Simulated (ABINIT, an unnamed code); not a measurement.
# KBr (Pm-3m): changed settings of a GW run in ABINIT, part 2 of 2

Aim: change inputs of a GW run on KBr (Pm-3m) and see what moves.

ABINIT 10.8.3.22 (patched build); LDA and many-body steps on it, plane waves. Known limits of the many-body steps: not at the basis limit; no spin-orbit coupling; coarse k mesh.

So far. Step 2 (Screening, 2×2×2 mesh, 51 bands, screening to 114.3 eV): Local fields lower ε∞ by 15 %. On a Γ-centred mesh this coarse the value itself is usually too large, while a short band sum pulls it down. Step 3 (Base): The gap on the mesh goes from 3.47 eV to 5.78 eV, a correction of +2.31 eV.

### Step 4. Broadening of the poles

Level of this step: G0W0 on LDA, plane waves, norm-conserving pseudopotentials (ABINIT).

Contents of run.abi:

```
acell 3*1.0 Angstrom
rprim 
  4.043499000000 0.000000000000 0.000000000000
  0.000000000000 4.043499000000 0.000000000000
  0.000000000000 0.000000000000 4.043499000000
ntypat 2
znucl 19 35
natom 2
typat 1 2
xred 
  0.000000000000 0.000000000000 0.000000000000
  0.500000000000 0.500000000000 0.500000000000
pp_dirpath "pseudos"
pseudos "K.upf, Br.upf"
ecut 32
ngkpt 2 2 2
nshiftk 1
shiftk 0 0 0
kptopt 1
chksymbreak 0
istwfk *1
occopt 1
irdwfk 1
optdriver 4
nband 51
gwcalctyp 0
ecutsigx 32
symsigma 1
nkptgw 2
kptgw 
  0.5000000000 0.5000000000 0.0000000000
  0.0000000000 0.0000000000 0.0000000000
bdgw 
  6 10
  6 11
ecuteps 4.2
irdscr 1
ppmodel 1
zcut 0.01 eV
indata_prefix "in"
outdata_prefix "out"
tmpdata_prefix "tmp"
```

Command:

```sh
$ abinit run.abi > log
```

Output:

```text
.Version 10.8.3.22 of ABINIT. v10.8.2 released Aug 2026.

 Symmetries : space group Pm -3 m (#221); Bravais cP (primitive cubic)
[... echo of the input left out ...]
== DATASET  1 ==================================================================
-   mpi_nproc: 1, omp_nthreads: -1 (-1 if OMP is not activated)

--- !DatasetInfo
iteration_state: {dtset: 1, }
dimensions: {natom: 2, nkpt: 4, mband: 51, nsppol: 1, nspinor: 1, nspden: 1, mpw: 3900, }
cutoff_energies: {ecut:  32.0, pawecutdg:  -1.0, }
electrons: {nelect:   1.60000000E+01, charge:   0.00000000E+00, occopt:   1.00000000E+00, tsmear:   1.00000000E-02, }

 SIGMA: Calculation of the GW corrections

 Based on a program developped by R.W. Godby, V. Olevano, G. Onida, and L. Reining.
 Incorporated in ABINIT by V. Olevano, G.-M. Rignanese, and M. Torrent.
.Using double precision arithmetic ; gwpc =  8

[... cell and pseudopotentials left out ...]
--------------------------------------------------------------------------------

 ==== K-mesh for the wavefunctions ====
 Number of points in the irreducible wedge :     4
[... list of points left out ...]
 Together with 48 symmetry operations and time-reversal symmetry
 yields     8 points in the full Brillouin Zone.

 ==== Q-mesh for screening function ====
 Number of points in the irreducible wedge :     4
[... list of points left out ...]
 Together with 48 symmetry operations and time-reversal symmetry
 yields     8 points in the full Brillouin Zone.

 vcoul_init : cutoff-mode = AUXILIARY_FUNCTION
 q-points for optical limit:   1
     1)      0.000010    0.000020    0.000030
 setmesh: FFT mesh size selected  =    40x   40x   40
          total number of points  =        64000

 Number of electrons calculated from density =   16.0000; Expected =   16.0000
[...]
number of omega for Sigma on real axis              0
 max omega for Sigma on real axis  [eV]           0.00
 zcut for avoiding poles [eV]                     0.01

 EPSILON^-1 parameters (SCR file):
 dimension of the eps^-1 matrix on file            179
 dimension of the eps^-1 matrix used               179
 number of plane-waves for wavefunctions          3887
 number of bands                                    51
 number of q-points in IBZ                           4
 number of frequencies                               2
 number of real frequencies                          1
 number of imag frequencies                          1

 matrix elements of self-energy operator (all in [eV])

 Perturbative Calculation

--- !SelfEnergy_ee
iteration_state: {dtset: 1, }
kpoint     : [   0.500,    0.500,    0.000, ]
spin       : 1
KS_gap     :    4.912
QP_gap     :    7.342
Delta_QP_KS:    2.430
data: !SigmaeeData |
     Band     E0 <VxcDFT>   SigX SigC(E0)      Z dSigC/dE  Sig(E)    E-E0       E
        6  -0.485 -11.786 -15.596   2.367   0.806  -0.241 -12.949  -1.163  -1.648
        7  -0.485 -11.786 -15.596   2.367   0.806  -0.241 -12.949  -1.163  -1.648
        8   0.934 -12.877 -16.623   2.462   0.808  -0.238 -13.913  -1.036  -0.102
[...]
--- !SelfEnergy_ee
iteration_state: {dtset: 1, }
kpoint     : [   0.000,    0.000,    0.000, ]
spin       : 1
KS_gap     :    3.741
QP_gap     :    6.083
Delta_QP_KS:    2.341
data: !SigmaeeData |
     Band     E0 <VxcDFT>   SigX SigC(E0)      Z dSigC/dE  Sig(E)    E-E0       E
[...]
10   6.528  -8.328  -3.363  -3.029   0.847  -0.181  -6.689   1.639   8.167
       11   6.528  -8.328  -3.363  -3.029   0.847  -0.181  -6.689   1.639   8.167

== END DATASET(S) ==============================================================
================================================================================

 -outvars: echo values of variables after computation  --------
           etotal      0.0000000000E+00
            nband          51
             nkpt           4
          spgroup         221
 [... the other variables as echoed above ...]

 Calculation completed.
```

This step gave:

* G0W0 gap on the points computed: 5.784 eV
* starting gap on the mesh: 3.473 eV
* k of the valence top: 0.5, 0.5, 0
* k of the conduction bottom: 0, 0, 0
* Z at the valence top: 0.808
* Z at the conduction bottom: 0.846
* least direct G0W0 gap on the computed points: 6.082 eV

Against G0W0 in ABINIT (2×2×2 mesh, 51 bands, screening to 114.3 eV, Godby-Needs plasmon pole), the gap moves by +0.000 eV.

### Step 5. More bands than the file holds

Changes to run.abi since step 4:

```diff
@@ -24,3 +24,3 @@
 optdriver 4
-nband 51
+nband 345
 gwcalctyp 0
@@ -38,3 +38,2 @@
 ppmodel 1
-zcut 0.01 eV
 indata_prefix "in"
```

Command:

```sh
$ abinit run.abi > log
```

Output:

```text
.Version 10.8.3.22 of ABINIT. v10.8.2 released Aug 2026.

 Symmetries : space group Pm -3 m (#221); Bravais cP (primitive cubic)
================================================================================
 Values of the parameters that define the memory need of the present run
     intxc =       0    ionmov =       0      iscf =       7    lmnmax =       6
     lnmax =       6     mgfft =      40  mpssoang =       3    mqgrid =    3001
     natom =       2  nloc_mem =       1    nspden =       1   nspinor =       1
    nsppol =       1      nsym =      48    n1xccc =    2501    ntypat =       2
    occopt =       1   xclevel =       1
-    mband =         345        mffmem =           1         mkmem =           4
       mpw =        3900          nfft =       64000          nkpt =           4
================================================================================
  Rough estimation (10% accuracy) of disk space for files :
================================================================================

--------------------------------------------------------------------------------
------------- Echo of variables that govern the present computation ------------
--------------------------------------------------------------------------------
 -outvars: echo values of preprocessed input variables --------
            acell      1.8897261259E+00  1.8897261259E+00  1.8897261259E+00 Bohr

             bdgw           6      10       6      11
      chksymbreak           0
             ecut      3.20000000E+01 Hartree
          ecuteps      4.20000000E+00 Hartree
         ecutsigx      3.20000000E+01 Hartree
          ecutwfn      3.20000000E+01 Hartree
-          fftalg         112
           irdscr           1
           irdwfk           1

[...]
cutoff_energies: {ecut:  32.0, pawecutdg:  -1.0, }
electrons: {nelect:   1.60000000E+01, charge:   0.00000000E+00, occopt:   1.00000000E+00, tsmear:   1.00000000E-02, }

 SIGMA: Calculation of the GW corrections

 Based on a program developped by R.W. Godby, V. Olevano, G. Onida, and L. Reining.
 Incorporated in ABINIT by V. Olevano, G.-M. Rignanese, and M. Torrent.
.Using double precision arithmetic ; gwpc =  8

 Real(R)+Recip(G) space primitive vectors, cartesian coordinates (Bohr,Bohr^-1):
 R(1)=  7.6411057  0.0000000  0.0000000  G(1)=  0.1308711  0.0000000  0.0000000
 R(2)=  0.0000000  7.6411057  0.0000000  G(2)=  0.0000000  0.1308711  0.0000000
 R(3)=  0.0000000  0.0000000  7.6411057  G(3)=  0.0000000  0.0000000  0.1308711
 Unit cell volume ucvol=  4.4613739E+02 bohr^3
 Angles (23,13,12)=  9.00000000E+01  9.00000000E+01  9.00000000E+01 degrees

--- Pseudopotential description ------------------------------------------------
- K Generated using ONCVPSP code by D. R. Hamann
- 19.00000   9.00000  180309                  znucl, zion, pspdat
12 -1012 2 -1 2170                            pspcod,pspxc,lmax,lloc,mmax
     nproj     2     2     2
  pspatm : epsatm=    8.21740868
         --- l  ekb(1:nproj) -->
[...]
pspatm: atomic psp has been read  and splines computed

- Br Generated using ONCVPSP code by D. R. Hamann
- 35.00000   7.00000  180309                  znucl, zion, pspdat
12 -1012 2 -1 1084                            pspcod,pspxc,lmax,lloc,mmax
     nproj     2     2     2
  pspatm : epsatm=   10.24179696
         --- l  ekb(1:nproj) -->
[...]
1    5.485988    0.898697
             2    2.423121    0.400160
 pspatm: atomic psp has been read  and splines computed

   2.95347290E+02                                ecore*ucvol(ha*bohr**3)
--------------------------------------------------------------------------------

--- !ERROR
message: |
    Number of bands stored WFK file is less than required.
    WFK mband: 125, self-energy nband: 345

--- from the log ---
Number of bands stored WFK file is less than required.
    WFK mband: 125, self-energy nband: 345
```

The run stopped with an error.

The program's words: Number of bands stored WFK file is less than required. WFK mband: 125, self-energy nband: 345

The fault put into this input: more bands than the file holds.

### Step 6. The runs together

```csv
run,mesh,bands,screening cutoff (eV),DFT gap (eV),gap on the mesh (eV),direct (eV),ε∞ used
base,2×2×2,51,114.3,3.473,5.784,6.082,3.60
broadening of the poles,2×2×2,51,114.3,3.473,5.784,6.082,3.60
```

### Step 7. Summary of results

```
base                    : 5.784 eV
broadening of the poles : 5.784 eV
known limits            : not at the basis limit; no spin-orbit coupling; coarse k mesh
```

In words: Broadening of the poles: no change against base (keys changed: zcut). Bands and cutoff are finite, so the gap is not at the basis limit. The miss can reach some tenths of an eV and take either sign; the mesh is an error of its own. In the G0W0 runs levels were corrected at 2 k points alone, so a gap called «on the mesh» is the least over those, and an edge elsewhere would be missed. The 2×2×2 mesh is coarse for this cell, which bears on the long-range parts of exchange and screening. The many-body steps are scalar-relativistic: spin-orbit coupling is not in them.

[Paths, hosts, dates, memory and timing lines, banners, echoed tables and standing remarks are left out of the program output.]

[Logs are printed without paths, hosts, clocks, repeated set-up lines and the standing remarks that a program may print on its own settings, such as how far it seeks lower states.]

[Runs of the session that timed out or met a known fault of the program may be left out.]

[Hosts, paths, dates, database ids (printed as entryN), source tags and the programs' standing remarks are cut or masked in the printed files.]

[G0W0 gaps are taken among the corrected bands and points alone; a level outside them can change the order at an edge.]

[Where the unnamed code stands beside ABINIT at settings called matched, ABINIT's density can come from a denser mesh and the files from another edition; pairs whose starting gaps differed by over 0.03 eV were left out, so agreement reads better than it is.]
